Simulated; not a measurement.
# AlN (P6_3mc): Sc_Al, q = 0

Aim: the structure, spin and electronic states of Sc_Al in AlN (P6_3mc) with charge 0. The model is a cell of 72 host atoms with 1 Al taken out and 1 Sc put in.

Program: an electronic-structure code. Level of theory: plane-wave PAW DFT, r2SCAN and HSE06; relaxation and single points of a defect supercell. Results are calculated unless marked as measured.

Report form: the programs' logs are mostly left out.

### 1. The starting structure

The cell holds 72 atoms: 35 Al, 36 N and 1 Sc. Its edges and angles: a = 9.320 Å, b = 9.320 Å, c = 9.956 Å, α = 90.0°, β = 90.0°, γ = 120.0°. It derives from AlN (space group P6_3mc). Nearest the centre at fractional (0.444, 0.556, 0.500): Sc34 at 0.00 Å, N11 at 1.89 Å, N43 at 1.89 Å, N35 at 1.89 Å, N40 at 1.90 Å, Al9 at 3.07 Å, Al13 at 3.07 Å, Al41 at 3.07 Å.

Screening for the image-charge correction: ε∞ = (4.49, 4.49, 4.72), ε0 = (8.15, 8.15, 9.65), computed on the host (DFPT, PBEsol, on the r2SCAN cell), and a cell off the functional's own equilibrium shifts the ionic part.

The cell's shortest repeat is 9.3 Å.

### 2. Geometry, r2SCAN

Each atom starts 0.05 Å or so off its site in a random direction: a symmetric start keeps its symmetry, and would miss off-centre moves and Jahn–Teller distortions. Forces are taken at one point at (¼, ¼, ¼).

Input file q0.relax/input.yaml:

```yaml
crystal:
  lattice:
    - [3.10652185, 3.0e-08, 0.0]
    - [-1.55326095, 2.69032682, 0.0]
    - [0.0, 0.0, 4.97823886]
  atoms:
    - { symbol: Al, position: [0.666667, 0.333333, 0.499203] }
    - { symbol: Al, position: [0.333333, 0.666667, 0.999203] }
    - { symbol: "N", position: [0.666667, 0.333333, 0.880797] }
    - { symbol: "N", position: [0.333333, 0.666667, 0.380797] }
  supercell: [3, 3, 2]
  defects: [{ substitution: { at: 33, symbol: Sc } }]
basis:
  ecutwfc: 500
  xc_grid: 2
hamiltonian:
  xc: r2scan
  pseudopotentials: { kind: paw, paw: { folder: soft_1 } }
kpoints:
  mp_grid: { grid: [1, 1, 1], shift: [0.25, 0.25, 0.25] }
scf:
  occupations: { method: fixed }
  max_iter: 100
output:
  forces: true
  charged_corrections:
    epsilon: [4.49, 4.49, 4.72]
    static_epsilon: [8.15, 8.15, 9.65]
    defect_position: [0.444444, 0.555556, 0.499602]
relax:
  f_tol: 0.02
  max_steps: 60
  random_displacement: { amplitude: 0.05, seed: 216 }
checkpoint:
  write: "../q0.relax.run"
  compress: false
  write_wavefunctions: true
  write_every: 100000
```

Started as:

```console
$ dft run input.yaml --threads 8 --pin off --max-ram 18841MiB --backend cpu --events-out ev --progress --plain --runs-dir out
```

Elapsed: 45 s, on 8 threads of Arm Neoverse V1, shared host; peak memory 1.7 GiB.

Step by step:

| step | energy less that of the first step (eV) | largest force component (eV/Å) |
| --- | --- | --- |
| 1 | 0.0000 | 4.8534 |
| 2 | -2.6345 | 1.5661 |
| 3 | -3.3989 | 0.2694 |
| 4 | -3.4056 | 0.2001 |
| 5 | -3.4090 | 0.0188 |
| 6 | -3.4090 | 0.0199 |

The atoms that moved most (Å, from the sites as typed, ahead of the random displacement, the mean shift of all atoms taken out):

| atom | dx | dy | dz | length |
| --- | --- | --- | --- | --- |
| N11 | -0.129 | -0.070 | -0.054 | 0.156 |
| N43 | -0.004 | 0.146 | -0.054 | 0.155 |
| N35 | 0.125 | -0.072 | -0.055 | 0.155 |
| N40 | 0.003 | -0.002 | 0.122 | 0.122 |
| Al33 | 0.031 | -0.018 | -0.028 | 0.046 |
| Sc34 | 0.004 | -0.003 | -0.045 | 0.045 |
| Al9 | -0.030 | -0.016 | -0.026 | 0.043 |
| Al41 | -0.001 | 0.034 | -0.026 | 0.043 |

The largest force component ends at 0.0199 eV/Å, within the tolerance of 0.02 eV/Å. The energy fell by 3.41 eV, counted from the randomly displaced start.

Neighbours of Sc34 at the end:

| atom | distance (Å) |
| --- | --- |
| N35 | 2.024 |
| N11 | 2.032 |
| N43 | 2.033 |
| N40 | 2.066 |
| N36 | 2.994 |
| Al33 | 3.073 |
| Al9 | 3.074 |
| Al41 | 3.075 |
| Al26 | 3.130 |
| Al58 | 3.131 |
| Al2 | 3.133 |
| Al66 | 3.133 |

### 3. Geometry, HSE06

A change of functional changes the forces, most of all where a carrier localises, so the structure is relaxed again under HSE06.

Input file q0.hrelax/input.yaml:

```yaml
crystal:
  checkpoint: "../q0.relax.run"
  host: checkpoint
basis:
  ecutwfc: 420
  xc_grid: 2
hamiltonian:
  xc: hse06
  pseudopotentials: { kind: paw, paw: { folder: soft_1 } }
kpoints:
  mp_grid: { grid: [1, 1, 1], shift: [0.25, 0.25, 0.25] }
scf:
  occupations: { method: fixed }
  max_iter: 100
output:
  forces: true
  charged_corrections:
    epsilon: [4.49, 4.49, 4.72]
    static_epsilon: [8.15, 8.15, 9.65]
    defect_position: [0.444444, 0.555556, 0.499602]
relax:
  f_tol: 0.03
  max_steps: 40
  escape_saddle: false
checkpoint:
  write: "../q0.hrelax.run"
  compress: false
  write_wavefunctions: true
  write_every: 100000
```

The job ended after 2.4 min (8 threads; peak memory 1.9 GiB).

No atom moved by 0.005 Å in the relaxation.

The largest force component ends at 0.0170 eV/Å, within the tolerance of 0.03 eV/Å. The energy fell by 0.00 eV.

Neighbours of Sc34 at the end:

| atom | distance (Å) |
| --- | --- |
| N35 | 2.021 |
| N11 | 2.030 |
| N43 | 2.030 |
| N40 | 2.064 |
| N36 | 2.991 |
| Al33 | 3.073 |
| Al9 | 3.074 |
| Al41 | 3.074 |
| Al26 | 3.131 |
| Al58 | 3.131 |
| Al2 | 3.133 |
| Al66 | 3.133 |

### 4. Single point on the relaxed structure

This run also reports how far each state near the gap is spread.

Input file q0.hyb/input.yaml:

```yaml
crystal:
  checkpoint: "../q0.hrelax.run"
  host: checkpoint
basis:
  ecutwfc: 420
  xc_grid: 2
hamiltonian:
  xc: hse06
  pseudopotentials: { kind: paw, paw: { folder: soft_1 } }
kpoints:
  mp_grid: { grid: [1, 1, 1], shift: [0.25, 0.25, 0.25] }
scf:
  occupations: { method: fixed }
  max_iter: 100
output:
  forces: true
  charged_corrections:
    epsilon: [4.49, 4.49, 4.72]
    static_epsilon: [8.15, 8.15, 9.65]
    defect_position: [0.444444, 0.555556, 0.499602]
  eigenvalues: true
  eigenstates: { localisation: true }
  populations: true
checkpoint:
  read: "../q0.hrelax.run"
  write: "../q0.hyb.run"
  compress: false
  write_wavefunctions: false
  write_every: 100000
```

Elapsed: 58 s, on 8 threads; peak memory 2.1 GiB; 7.2 min of CPU time.

From eigenstates.tsv, first k-point; energies on the run's zero. The participation number counts the atoms that a state is spread over, of 72; bands count from 0.

| spin | band | energy (eV) | occupation | participation | largest share on | share |
| --- | --- | --- | --- | --- | --- | --- |
| both | 142 | 5.847 | 2.00 | 21.4 | N11 | 0.15 |
| both | 143 | 5.921 | 2.00 | 43.4 | N19 | 0.04 |
| both | 144 | 5.996 | 2.00 | 35.1 | N43 | 0.07 |
| both | 145 | 6.040 | 2.00 | 37.9 | N15 | 0.05 |
| both | 146 | 6.081 | 2.00 | 20.5 | N35 | 0.14 |
| both | 147 | 6.155 | 2.00 | 45.7 | N43 | 0.04 |
| both | 148 | 12.521 | 0.00 | 9.7 | Sc34 | 0.30 |
| both | 149 | 12.704 | 0.00 | 7.5 | Sc34 | 0.35 |
| both | 150 | 12.914 | 0.00 | 6.9 | Sc34 | 0.36 |
| both | 151 | 13.008 | 0.00 | 15.7 | Sc34 | 0.22 |
| both | 152 | 13.066 | 0.00 | 7.0 | Sc34 | 0.36 |

Under HSE06 at one point at (¼, ¼, ¼), the highest filled state is spread over 46 of 72 atoms, and the lowest empty one, 6.37 eV above it, is spread over 10 of 72 atoms.

Valence electrons by atom (Löwdin), nearest atoms first, with the excess over far atoms of the same element, which can also hold differences between inequivalent host sites (the log counts sites from 0):

| atom | distance from the centre (Å) | electrons | excess |
| --- | --- | --- | --- |
| Sc34 | 0.04 | 9.856 | - |
| N40 | 2.02 | 6.003 | -0.048 |
| N35 | 2.03 | 5.999 | -0.052 |
| N11 | 2.04 | 6.008 | -0.042 |
| N43 | 2.04 | 6.008 | -0.042 |
| N36 | 3.03 | 6.039 | -0.012 |
| Al37 | 3.11 | 1.903 | 0.018 |
| Al13 | 3.11 | 1.903 | 0.018 |

### 5. Outcome

```json
{"charge": "0", "total moment": "none, the run has no spin polarisation", "energy gained in the first finished relaxation of this state as set up": "3.41 eV, from the randomly displaced start", "largest displacement from the ideal sites (HSE06)": "0.15 Å, counted against the far atoms", "neighbours of Sc34 (HSE06)": "N 2.02, N 2.03, N 2.03, N 2.06, N 2.99, Al 3.07, Al 3.07, Al 3.07, Al 3.13, Al 3.13 Å", "move of Sc34 off its site": "0.05 Å", "highest filled state at the first k-point": "spread over 46 of 72 atoms", "lowest empty state at the first k-point": "6.37 eV above it, spread over 10 of 72 atoms"}
```

What this shows: At charge 0 the cell relaxes by 3.41 eV from its start (a figure that depends in part on that start) in its first finished relaxation; after the last one (HSE06) atoms stand up to 0.15 Å from the ideal sites; at the first k-point the highest filled state is spread over 46 of 72 atoms and the lowest empty one lies 6.37 eV above it. The energy fell by 3.409 eV from the randomly displaced start; against the sites as typed, N11 ends farthest off, by 0.16 Å, once the mean shift is taken out. Keep in mind: one k-point off the zone centre stands for the whole zone.

[Logs are printed without paths, hosts, clocks, repeated set-up lines and the standing remarks that a program may print on its own settings, such as how far it seeks lower states.]

[Hosts, paths, dates, database ids (printed as entryN), source tags and the programs' standing remarks are cut or masked in the printed files.]

[A defect's name tells the site on which it was built; relaxed atoms can leave that site.]

[For some hosts the program warned that the k-mesh of the response run may be too coarse for force constants and the static dielectric constant; such warnings are not shown here.]
